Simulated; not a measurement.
## Ru_Al in AlN (P6_3mc), charge 0

One charge state (0) of a substitutional impurity in AlN (P6_3mc), run in a cell of 72 host atoms with 1 Al taken out and 1 Ru put in.

Main program and level: unnamed code; plane-wave PAW DFT, r2SCAN; relaxation and single points of a defect supercell.

### 1. The starting structure

The cell holds 72 atoms: 35 Al, 36 N and 1 Ru. Cell: a = 9.320 Å, b = 9.320 Å, c = 9.956 Å, α = 90.0°, β = 90.0°, γ = 120.0°. It derives from AlN (space group P6_3mc). Nearest the centre at fractional (0.444, 0.556, 0.500): Ru34 at 0.00 Å, N11 at 1.89 Å, N43 at 1.89 Å, N35 at 1.89 Å, N40 at 1.90 Å, Al9 at 3.07 Å, Al13 at 3.07 Å, Al41 at 3.07 Å.

Coordinates:

```xyz
72
Lattice="9.3196 0.0000 0.0000 -4.6598 8.0710 0.0000 0.0000 0.0000 9.9565" Properties=species:S:1:pos:R:3 pbc="T T T"
Al    1.5533    0.8968    2.4852
Al    0.0000    1.7936    4.9743
N     1.5533    0.8968    4.3848
N     0.0000    1.7936    1.8957
Al    1.5533    0.8968    7.4634
Al    0.0000    1.7936    9.9525
N     1.5533    0.8968    9.3631
N     0.0000    1.7936    6.8739
Al    0.0000    3.5871    2.4852
Al   -1.5533    4.4839    4.9743
N     0.0000    3.5871    4.3848
N    -1.5533    4.4839    1.8957
Al    0.0000    3.5871    7.4634
Al   -1.5533    4.4839    9.9525
N     0.0000    3.5871    9.3631
N    -1.5533    4.4839    6.8739
Al   -1.5533    6.2774    2.4852
Al   -3.1065    7.1742    4.9743
N    -1.5533    6.2774    4.3848
N    -3.1065    7.1742    1.8957
Al   -1.5533    6.2774    7.4634
Al   -3.1065    7.1742    9.9525
N    -1.5533    6.2774    9.3631
N    -3.1065    7.1742    6.8739
Al    4.6598    0.8968    2.4852
Al    3.1065    1.7936    4.9743
N     4.6598    0.8968    4.3848
N     3.1065    1.7936    1.8957
Al    4.6598    0.8968    7.4634
Al    3.1065    1.7936    9.9525
N     4.6598    0.8968    9.3631
N     3.1065    1.7936    6.8739
Al    3.1065    3.5871    2.4852
Ru    1.5533    4.4839    4.9743
N     3.1065    3.5871    4.3848
N     1.5533    4.4839    1.8957
Al    3.1065    3.5871    7.4634
Al    1.5533    4.4839    9.9525
N     3.1065    3.5871    9.3631
N     1.5533    4.4839    6.8739
Al    1.5533    6.2774    2.4852
Al    0.0000    7.1742    4.9743
N     1.5533    6.2774    4.3848
N     0.0000    7.1742    1.8957
Al    1.5533    6.2774    7.4634
Al    0.0000    7.1742    9.9525
N     1.5533    6.2774    9.3631
N     0.0000    7.1742    6.8739
Al    7.7663    0.8968    2.4852
Al    6.2130    1.7936    4.9743
N     7.7663    0.8968    4.3848
N     6.2130    1.7936    1.8957
Al    7.7663    0.8968    7.4634
Al    6.2130    1.7936    9.9525
N     7.7663    0.8968    9.3631
N     6.2130    1.7936    6.8739
Al    6.2130    3.5871    2.4852
Al    4.6598    4.4839    4.9743
N     6.2130    3.5871    4.3848
N     4.6598    4.4839    1.8957
Al    6.2130    3.5871    7.4634
Al    4.6598    4.4839    9.9525
N     6.2130    3.5871    9.3631
N     4.6598    4.4839    6.8739
Al    4.6598    6.2774    2.4852
Al    3.1065    7.1742    4.9743
N     4.6598    6.2774    4.3848
N     3.1065    7.1742    1.8957
Al    4.6598    6.2774    7.4634
Al    3.1065    7.1742    9.9525
N     4.6598    6.2774    9.3631
N     3.1065    7.1742    6.8739
```

Known beforehand: the electronic dielectric constant, (4.49, 4.49, 4.72), and the static one, (8.15, 8.15, 9.65), computed on the host (DFPT, PBEsol, on the r2SCAN cell), and a cell off the functional's own equilibrium shifts the ionic part.

The cell's shortest repeat is 9.3 Å.

The run is spin-polarised, with the moment locked to 5 μB.

### 2. Relaxation, r2SCAN

Each atom starts 0.05 Å or so off its site in a random direction: a symmetric start keeps its symmetry, and would miss off-centre moves and Jahn–Teller distortions. Forces are taken at one point at (¼, ¼, ¼). The moment is locked at 5 μB to get this spin state; other moments, where tried, are runs of their own.

q0_M5.relax/input.yaml

```yaml
crystal:
  lattice:
    - [9.31956554, 9.0e-08, 0.0]
    - [-4.65978284, 8.07098046, 0.0]
    - [0.0, 0.0, 9.95647772]
  atoms:
    - { symbol: Al, position: [0.22222222, 0.11111111, 0.24960167] }
    - { symbol: Al, position: [0.11111111, 0.22222222, 0.49960167] }
    - { symbol: "N", position: [0.22222222, 0.11111111, 0.44039833] }
    - { symbol: "N", position: [0.11111111, 0.22222222, 0.19039833] }
    - { symbol: Al, position: [0.22222222, 0.11111111, 0.74960167] }
    - { symbol: Al, position: [0.11111111, 0.22222222, 0.99960167] }
    - { symbol: "N", position: [0.22222222, 0.11111111, 0.94039833] }
    - { symbol: "N", position: [0.11111111, 0.22222222, 0.69039833] }
    - { symbol: Al, position: [0.22222222, 0.44444444, 0.24960167] }
    - { symbol: Al, position: [0.11111111, 0.55555556, 0.49960167] }
    - { symbol: "N", position: [0.22222222, 0.44444444, 0.44039833] }
    - { symbol: "N", position: [0.11111111, 0.55555556, 0.19039833] }
    - { symbol: Al, position: [0.22222222, 0.44444444, 0.74960167] }
    - { symbol: Al, position: [0.11111111, 0.55555556, 0.99960167] }
    - { symbol: "N", position: [0.22222222, 0.44444444, 0.94039833] }
    - { symbol: "N", position: [0.11111111, 0.55555556, 0.69039833] }
    - { symbol: Al, position: [0.22222222, 0.77777778, 0.24960167] }
    - { symbol: Al, position: [0.11111111, 0.88888889, 0.49960167] }
    - { symbol: "N", position: [0.22222222, 0.77777778, 0.44039833] }
    - { symbol: "N", position: [0.11111111, 0.88888889, 0.19039833] }
    - { symbol: Al, position: [0.22222222, 0.77777778, 0.74960167] }
    - { symbol: Al, position: [0.11111111, 0.88888889, 0.99960167] }
    - { symbol: "N", position: [0.22222222, 0.77777778, 0.94039833] }
    - { symbol: "N", position: [0.11111111, 0.88888889, 0.69039833] }
    - { symbol: Al, position: [0.55555556, 0.11111111, 0.24960167] }
    - { symbol: Al, position: [0.44444444, 0.22222222, 0.49960167] }
    - { symbol: "N", position: [0.55555556, 0.11111111, 0.44039833] }
    - { symbol: "N", position: [0.44444444, 0.22222222, 0.19039833] }
    - { symbol: Al, position: [0.55555556, 0.11111111, 0.74960167] }
    - { symbol: Al, position: [0.44444444, 0.22222222, 0.99960167] }
    - { symbol: "N", position: [0.55555556, 0.11111111, 0.94039833] }
    - { symbol: "N", position: [0.44444444, 0.22222222, 0.69039833] }
    - { symbol: Al, position: [0.55555556, 0.44444444, 0.24960167] }
    - { symbol: Ru, position: [0.44444444, 0.55555556, 0.49960167], spin: 5.0 }
    - { symbol: "N", position: [0.55555556, 0.44444444, 0.44039833] }
    - { symbol: "N", position: [0.44444444, 0.55555556, 0.19039833] }
    - { symbol: Al, position: [0.55555556, 0.44444444, 0.74960167] }
    - { symbol: Al, position: [0.44444444, 0.55555556, 0.99960167] }
    - { symbol: "N", position: [0.55555556, 0.44444444, 0.94039833] }
    - { symbol: "N", position: [0.44444444, 0.55555556, 0.69039833] }
    - { symbol: Al, position: [0.55555556, 0.77777778, 0.24960167] }
    - { symbol: Al, position: [0.44444444, 0.88888889, 0.49960167] }
    - { symbol: "N", position: [0.55555556, 0.77777778, 0.44039833] }
    - { symbol: "N", position: [0.44444444, 0.88888889, 0.19039833] }
    - { symbol: Al, position: [0.55555556, 0.77777778, 0.74960167] }
    - { symbol: Al, position: [0.44444444, 0.88888889, 0.99960167] }
    - { symbol: "N", position: [0.55555556, 0.77777778, 0.94039833] }
    - { symbol: "N", position: [0.44444444, 0.88888889, 0.69039833] }
    - { symbol: Al, position: [0.88888889, 0.11111111, 0.24960167] }
    - { symbol: Al, position: [0.77777778, 0.22222222, 0.49960167] }
    - { symbol: "N", position: [0.88888889, 0.11111111, 0.44039833] }
    - { symbol: "N", position: [0.77777778, 0.22222222, 0.19039833] }
    - { symbol: Al, position: [0.88888889, 0.11111111, 0.74960167] }
    - { symbol: Al, position: [0.77777778, 0.22222222, 0.99960167] }
    - { symbol: "N", position: [0.88888889, 0.11111111, 0.94039833] }
    - { symbol: "N", position: [0.77777778, 0.22222222, 0.69039833] }
    - { symbol: Al, position: [0.88888889, 0.44444444, 0.24960167] }
    - { symbol: Al, position: [0.77777778, 0.55555556, 0.49960167] }
    - { symbol: "N", position: [0.88888889, 0.44444444, 0.44039833] }
    - { symbol: "N", position: [0.77777778, 0.55555556, 0.19039833] }
    - { symbol: Al, position: [0.88888889, 0.44444444, 0.74960167] }
    - { symbol: Al, position: [0.77777778, 0.55555556, 0.99960167] }
    - { symbol: "N", position: [0.88888889, 0.44444444, 0.94039833] }
    - { symbol: "N", position: [0.77777778, 0.55555556, 0.69039833] }
    - { symbol: Al, position: [0.88888889, 0.77777778, 0.24960167] }
    - { symbol: Al, position: [0.77777778, 0.88888889, 0.49960167] }
    - { symbol: "N", position: [0.88888889, 0.77777778, 0.44039833] }
    - { symbol: "N", position: [0.77777778, 0.88888889, 0.19039833] }
    - { symbol: Al, position: [0.88888889, 0.77777778, 0.74960167] }
    - { symbol: Al, position: [0.77777778, 0.88888889, 0.99960167] }
    - { symbol: "N", position: [0.88888889, 0.77777778, 0.94039833] }
    - { symbol: "N", position: [0.77777778, 0.88888889, 0.69039833] }
  host:
    repeats: [3, 3, 2]
    atoms:
      - { symbol: Al, position: [0.66666667, 0.33333333, 0.49920333] }
      - { symbol: Al, position: [0.33333333, 0.66666667, 0.99920333] }
      - { symbol: "N", position: [0.66666667, 0.33333333, 0.88079667] }
      - { symbol: "N", position: [0.33333333, 0.66666667, 0.38079667] }
basis:
  ecutwfc: 500
  xc_grid: 2
hamiltonian:
  xc: r2scan
  pseudopotentials: { kind: paw, paw: { folder: soft_1 } }
kpoints:
  mp_grid: { grid: [1, 1, 1], shift: [0.25, 0.25, 0.25] }
magnetization:
  spin_polarized: true
  initial_magnetization: 5
  spin_locking: { lock_magnetization: hard }
scf:
  occupations: { method: fixed }
  max_iter: 80
output:
  forces: true
  charged_corrections:
    epsilon: [4.49, 4.49, 4.72]
    static_epsilon: [8.15, 8.15, 9.65]
    defect_position: [0.444444, 0.555556, 0.499602]
relax:
  f_tol: 0.02
  max_steps: 80
  random_displacement: { amplitude: 0.05, seed: 1506 }
checkpoint:
  write: "../q0_M5.relax.run"
  compress: false
  write_wavefunctions: true
  write_every: 100000
```

The run is started by

```bash
dft run input.yaml --threads 4 --pin off --max-ram 15073MiB --backend cpu --events-out ev --progress --plain --runs-dir out
```

Numbers of over 12 decimals in the logs are rounded to 6 here.

Log:

```text
[... repeated set-up lines and file paths are left out, and long positions are rounded to six places ...]
Warning: This run holds its total moment fixed (magnetization.spin_locking.lock_magnetization: hard) and mixes its density by anderson or broyden (scf.mixing.algorithm, typed or taken by auto). [...]
Engine: dft, aarch64-unknown-linux-gnu
Pseudopotentials: kind: paw
Pseudopotential: Al, paw, valence charge 3, recommended cutoff 500 eV (meta_gga), soft_1/Al.paw
Pseudopotential: N, paw, valence charge 5, recommended cutoff 500 eV (meta_gga), soft_1/N.paw
Pseudopotential: Ru, paw, valence charge 16, recommended cutoff 500 eV (meta_gga), soft_1/Ru.paw
Functional definition: r2SCAN
  parameter k0 = 0.174
  parameter k1 = 0.065
  parameter a1 = 4.9479
  exchange = r2scan_x(k0 = k0, k1 = k1, a1 = a1)
  correlation = r2scan_c
Crystal: 72 atoms, lattice volume = 748.907 Å³
Basis set: ecut = 500 eV, 18913 PW (Γ), exchange–correlation on 144×144×150 points (8 copies of the dense FFT grid, shifted against one another)
Bands: 225, of which v1, the nominal top of the filled ones, is band 151 counted from 1 (150 counted from 0)
Symmetry: 1 space group operations
k-points: 1
Non-local potential: Al, projectors of the file, l = 0: 2, l = 1: 2, l = 2: 1
Non-local potential: N, projectors of the file, l = 0: 2, l = 1: 2, l = 2: 1
Non-local potential: Ru, projectors of the file, l = 0: 3, l = 1: 2, l = 2: 2, l = 3: 1
PAW form: soft (Blöchl's): semilocal exchange-correlation on the pseudo side does not see the compensation charge
PAW frozen core: Al, regenerated for the run's functional (the file was generated under x = pbe(κ = 0.804, μ = 0.219515), c = pbe(β = 0.066725))
PAW frozen core: N, regenerated for the run's functional (the file was generated under x = pbe(κ = 0.804, μ = 0.219515), c = pbe(β = 0.066725))
PAW frozen core: Ru, regenerated for the run's functional (the file was generated under x = pbe(κ = 0.804, μ = 0.219515), c = pbe(β = 0.066725))
PAW one-centre angular grid: Al, 302 points (default); XC on 160 Gauss nodes
PAW one-centre angular grid: N, 302 points (default); XC on 160 Gauss nodes
PAW one-centre angular grid: Ru, 590 points (default); XC on 160 Gauss nodes
Initial density: superposition of atomic densities (chi_scale 0.1, normalization cell, long waves kept (reshape's long-wave potential 0.02 eV rms))
Starting moments: Σ|m| = 5 μB on 1 of 72 sites
Initial wavefunctions: pseudopotential atomic-orbital guess
Functional: x = r2scan, c = r2scan; τ floored in thin density (d = 2e-4 eV/Å³)
SCF iter   1: F=—  HF=-38803.696956 eV  |F-HF|=—  |Δ(HF+E_count)|=         —  Δρ=7.25e-2 (↑7.25e-2 ↓6.87e-2)  dr2=1.75e2  dr2_τ=5.05e0  dr2_m=2.15e0  M=5.000 μB ∫|m|=5.011 μB  β_m=1.20  ethr=3.10e-3  ⟨swp⟩=4.5  Hψ=1414  notcnv=0  defer=132
preconditioner: auto → Resta (q_TF=auto, 2.344 Å⁻¹)  ε∞=3.4  [insulator: Δε(μ)=1.770 eV  Ē_g=15.099 eV  n_scr=162 (ndim 8)  ℏωp=23.2 eV  f_vac=0.000  ε∞_Penn≈3.4]
spin=Collinear: Resta preconditioning applied to the charge; magnetization (m = ρ↑ − ρ↓) channel mixes plain (no charge-response kernel on spin).
SCF iter   2: F=—  HF=-38770.021940 eV  |F-HF|=—  |Δ(HF+E_count)|=    3.37e1  Δρ=3.53e-2 (↑3.53e-2 ↓3.48e-2)  dr2=4.55e1  dr2_τ=4.21e-1  dr2_m=4.21e-2  M=5.000 μB ∫|m|=5.051 μB  β_m=1.20  ethr=3.10e-3  ⟨swp⟩=3.0  Hψ=786  notcnv=0  defer=143  κ⁻¹=1.0e0(r=1)
SCF iter   3: F=—  HF=-38765.676848 eV  |F-HF|=—  |Δ(HF+E_count)|=    4.35e0  Δρ=1.89e-2 (↑1.77e-2 ↓1.89e-2)  dr2=6.52e0  dr2_τ=7.02e-2  dr2_m=6.97e-2  M=5.000 μB ∫|m|=5.062 μB  β_m=1.20  ethr=3.10e-3  ⟨swp⟩=2.5  Hψ=689  notcnv=0  defer=142  κ⁻¹=7.4e-2(r=2)
SCF iter   4: F=—  HF=-38766.165557 eV  |F-HF|=—  |Δ(HF+E_count)|=   4.89e-1  Δρ=1.24e-2 (↑1.24e-2 ↓1.22e-2)  dr2=2.43e0  dr2_τ=3.58e-2  dr2_m=6.39e-3  M=5.000 μB ∫|m|=5.061 μB  β_m=1.20  ethr=2.16e-3  ⟨swp⟩=2.0  Hψ=471  notcnv=0  defer=143  κ⁻¹=1.2e-2(r=3)
SCF iter   5: F=—  HF=-38766.455588 eV  |F-HF|=—  |Δ(HF+E_count)|=   2.90e-1  Δρ=4.54e-3 (↑4.54e-3 ↓4.37e-3)  dr2=3.69e-1  dr2_τ=5.21e-3  dr2_m=9.17e-4  M=5.000 μB ∫|m|=5.061 μB  β_m=1.20  ethr=8.06e-4  ⟨swp⟩=2.0  Hψ=322  notcnv=0  defer=144  κ⁻¹=1.7e-3(r=4)
SCF iter   6: F=—  HF=-38766.462799 eV  |F-HF|=—  |Δ(HF+E_count)|=   7.21e-3  Δρ=1.77e-3 (↑1.62e-3 ↓1.77e-3)  dr2=4.62e-2  dr2_τ=1.75e-3  dr2_m=1.32e-3  M=5.000 μB ∫|m|=5.052 μB  β_m=1.20  ethr=1.23e-4  ⟨swp⟩=2.5  Hψ=689  notcnv=0  defer=145  κ⁻¹=1.2e-3(r=5)
SCF iter   7: F=—  HF=-38766.477260 eV  |F-HF|=—  |Δ(HF+E_count)|=   1.45e-2  Δρ=6.68e-4 (↑6.46e-4 ↓6.68e-4)  dr2=6.83e-3  dr2_τ=1.50e-4  dr2_m=8.04e-5  M=5.000 μB ∫|m|=5.052 μB  β_m=1.20  ethr=1.54e-5  ⟨swp⟩=2.5  Hψ=504  notcnv=0  defer=145  κ⁻¹=5.6e-5(r=6)
SCF iter   8: F=—  HF=-38766.477115 eV  |F-HF|=—  |Δ(HF+E_count)|=   1.45e-4  Δρ=4.36e-4 (↑4.25e-4 ↓4.36e-4)  dr2=2.58e-3  dr2_τ=5.55e-5  dr2_m=1.36e-5  M=5.000 μB ∫|m|=5.053 μB  β_m=1.20  ethr=2.27e-6  ⟨swp⟩=2.0  Hψ=531  notcnv=0  defer=145  κ⁻¹=8.9e-6(r=7)
SCF iter   9: F=—  HF=-38766.477609 eV  |F-HF|=—  |Δ(HF+E_count)|=   4.94e-4  Δρ=9.85e-5 (↑7.48e-5 ↓9.85e-5)  dr2=1.54e-4  dr2_τ=2.91e-6  dr2_m=9.07e-6  M=5.000 μB ∫|m|=5.052 μB  β_m=1.20  ethr=8.58e-7  ⟨swp⟩=2.0  Hψ=616  notcnv=0  defer=145  κ⁻¹=8.3e-7(r=8)
[...]
relax step   2: F+E_penalty+E_count = -38768.83129253 eV  Δ(F+E_penalty+E_count) = -2.354e0 eV  max|allowed force component| = 1.393e0 eV/Å  Δτ_max = 0.1358 Å  (8 SCF iters, dr2 threshold 1.00e-4 eV, accepted)
relax step   3: F+E_penalty+E_count = -38769.40998612 eV  Δ(F+E_penalty+E_count) = -5.787e-1 eV  max|allowed force component| = 1.462e-1 eV/Å  Δτ_max = 0.0599 Å  (7 SCF iters, dr2 threshold 1.00e-4 eV, accepted)
relax step   4: F+E_penalty+E_count = -38769.41648538 eV  Δ(F+E_penalty+E_count) = -6.499e-3 eV  max|allowed force component| = 2.776e-2 eV/Å  Δτ_max = 0.0085 Å  (7 SCF iters, dr2 threshold 1.34e-6 eV, accepted)
[...]
relax step   5: F+E_penalty+E_count = -38769.41670691 eV  Δ(F+E_penalty+E_count) = -2.215e-4 eV  max|allowed force component| = 1.792e-2 eV/Å  Δτ_max = 0.0042 Å  (7 SCF iters, accepted)
NSCF: frozen V_eff on 1 k-points
the band table was solved once a step of the walk had ended and its energy, with any forces and stress, was formed, with the checks that follow a solve (2457 applications of the Hamiltonian). They found nothing against the state; [...]
iter 1 solved again at ethr=3.32e-11 eV; its pass at ethr=3.10e-3 eV (dr2=9.98e-8 eV) is discarded
SCF iter   1: F=—  HF=-38769.416707 eV  |F-HF|=—  |Δ(HF+E_count)|=         —  Δρ=2.15e-6 (↑2.11e-6 ↓2.15e-6)  dr2=9.97e-8  dr2_τ=1.13e-9  dr2_m=4.37e-10  M=5.000 μB ∫|m|=5.059 μB  β_m=1.20  ethr=3.32e-11  ⟨swp⟩=1.0  Hψ=1250  notcnv=0
SCF iter   2: F=-38769.416707 eV  HF=-38769.416707 eV  |F-HF|=2.23e-8  |Δ(HF+E_count)|=   1.37e-8  Δρ=1.50e-6 (↑1.50e-6 ↓1.50e-6)  dr2=4.47e-8  dr2_τ=5.22e-10  dr2_m=6.00e-11  M=5.000 μB ∫|m|=5.059 μB  ethr=3.31e-11  ⟨swp⟩=2.5  Hψ=842  notcnv=0
SCF 6 converged in 2 iterations: F = -38769.416707 eV  dr2 = 4.47e-8
NSCF: frozen V_eff on 1 k-points
the band table was solved once a step of the walk had ended and its energy, with any forces and stress, was formed, with the checks that follow a solve (1598 applications of the Hamiltonian). They found nothing against the state; [...]
SCF converged after 2 iterations
Stability not checked: this state was not tested for a lower state beside it, because the mixer in use, unlike msr1, does not test its closes by its own steps (another_mixer; see scf.mixing.algorithm and scf.lower_state_search)
Magnetization: 5.0000 μB (153.0000 up, 148.0000 down)
Absolute magnetization: 5.0597 μB (∫|ρ↑−ρ↓|, with the PAW one-centre terms)
Spin contamination: 0.0115 ħ² per cell (⟨S²⟩ above its minimum at these occupations)
Per-site moments (μB) at R_I (Å): [(7.969335526625108e-5, 0.776422), (0.00510512, 0.768331), (0.00152173, 0.777950), [... 69 left out ...]
Free energy (F): -38769.416707 eV
Harris-Foulkes:  -38769.416707 eV  (|F-HF|=2.23e-8)
Internal energy: -38769.416707 eV  (E = F + TS)
E sigma→0 (E₀):  -38769.416707 eV
Fermi energy:    8.796413 (↑ 8.796413, ↓ 6.909285) eV
--- Per-component energies (eV) ---
  E_band       = 163.527209
  E_kinetic    = 6118.591104
  E_local      = -10371.491670  (includes V_loc(G=0)·N_el)
  E_nonlocal   = 1979.826840
  E_hartree    = 3912.889135
  E_xc         = -3594.812573
  E_vxc        = -4451.478120  (∫ρ·V_xc dr)
  E_paw        = -24826.879650  (= ΣΔE_a)
  E_vpaw       = -1180.077970  (= ΣTr[D̂ρ^β])
  E_aug_tail   = 0.000999  (compensation charges beyond the density's cutoff)
  E_vtau       = 242.378551  (kinetic-family band-sum trace: ∫τ·v_τ [+ j·A + Jᵃ·Aᵃ] dr)
  E_ewald      = -11984.061823
  E_core_change = -3.479069  (= ΣΔE_core)
  E_smearing   = -0.000000  (= −TS)
  E_closure    = -0.000000  (closes the sum)
  Σ components = -38769.416707   (vs F -38769.416707, Δ=0.00e0)
--- Forces (eV/Å), atoms counted from 1 ---
  atom   1  Al    -0.00262039     0.00559151     0.00019991
  atom   2  Al    -0.00467415    -0.01027304    -0.00026225
  [... 6 atoms left out ...]
  atom   9  Al    -0.00722867     0.00380970     0.00289112
  [... 1 atom left out ...]
  atom  11  N     -0.00399940     0.01389193     0.00254063
  [... 1 atom left out ...]
  atom  13  Al    -0.00390554     0.00963491    -0.00381279
  [... 20 atoms left out ...]
  atom  34  Ru    -0.01709938     0.00760407     0.00875614
  atom  35  N      0.00423725     0.00232914    -0.01066772
  [... 1 atom left out ...]
  atom  37  Al    -0.00122358     0.00842830    -0.00074723
  [... 2 atoms left out ...]
  atom  40  N      0.00301598    -0.01134136    -0.00631617
  atom  41  Al    -0.00685498     0.00462384     0.00413654
  [... 1 atom left out ...]
  atom  43  N     -0.00478382     0.00283625    -0.00005280
  [... 1 atom left out ...]
  atom  45  Al    -0.00188709     0.00925478    -0.00387795
  [... 27 atoms left out ...]
  max |Σ_I F_I| component: 1.85e-2 eV/Å
--- Band table (eV) ---
  k-point 0 ↑: bands = ["-68.4325", "-37.7533", "-37.7482", "-37.7314", [... 217 left out ...] "18.1766", "18.2091", "18.2787", "18.5151"]
  k-point 0 ↓: bands = ["-65.2072", "-34.3231", "-34.3209", "-34.2903", [... 217 left out ...] "18.2478", "18.2789", "18.4066", "18.7613"]
--- Relaxed structure (5 steps of the walk, 5 accepted, 0 SCFs on fresh bases) ---
  F+E_penalty+E_count = -38769.41670691 eV   max|allowed force component| = 1.792e-2 eV/Å
  atoms:
    - { symbol: Al, position: [0.222108, 0.110853, 0.249579] }
    - { symbol: Al, position: [0.108943, 0.219921, 0.499956] }
    [... 6 atoms left out ...]
    - { symbol: Al, position: [0.220129, 0.443363, 0.245346] }
    [... 1 atom left out ...]
    - { symbol: N, position: [0.203010, 0.435039, 0.433400] }
    [... 1 atom left out ...]
    - { symbol: Al, position: [0.218727, 0.442653, 0.754073] }
    [... 20 atoms left out ...]
    - { symbol: Ru, position: [0.444421, 0.555421, 0.502259] }
    - { symbol: N, position: [0.564974, 0.434922, 0.433421] }
    [... 1 atom left out ...]
    - { symbol: Al, position: [0.557372, 0.442659, 0.754140] }
    [... 2 atoms left out ...]
    - { symbol: N, position: [0.444699, 0.555434, 0.710665] }
    - { symbol: Al, position: [0.556596, 0.779823, 0.245373] }
    [... 1 atom left out ...]
    - { symbol: N, position: [0.564788, 0.796822, 0.433460] }
    [... 1 atom left out ...]
    - { symbol: Al, position: [0.557341, 0.781281, 0.754069] }
    [... 27 atoms left out ...]
```

Wall time 2.8 min (4 threads of Arm Neoverse V1, shared host); peak memory 2.8 GiB; 11 min of CPU time.

(Continued in part 2 of 2.)

[Logs are printed without paths, hosts, clocks, repeated set-up lines and the standing remarks that a program may print on its own settings, such as how far it seeks lower states.]

[Hosts, paths, dates, database ids (printed as entryN), source tags and the programs' standing remarks are cut or masked in the printed files.]

[A defect's name tells the site on which it was built; relaxed atoms can leave that site.]

[For some hosts the program warned that the k-mesh of the response run may be too coarse for force constants and the static dielectric constant; such warnings are not shown here.]
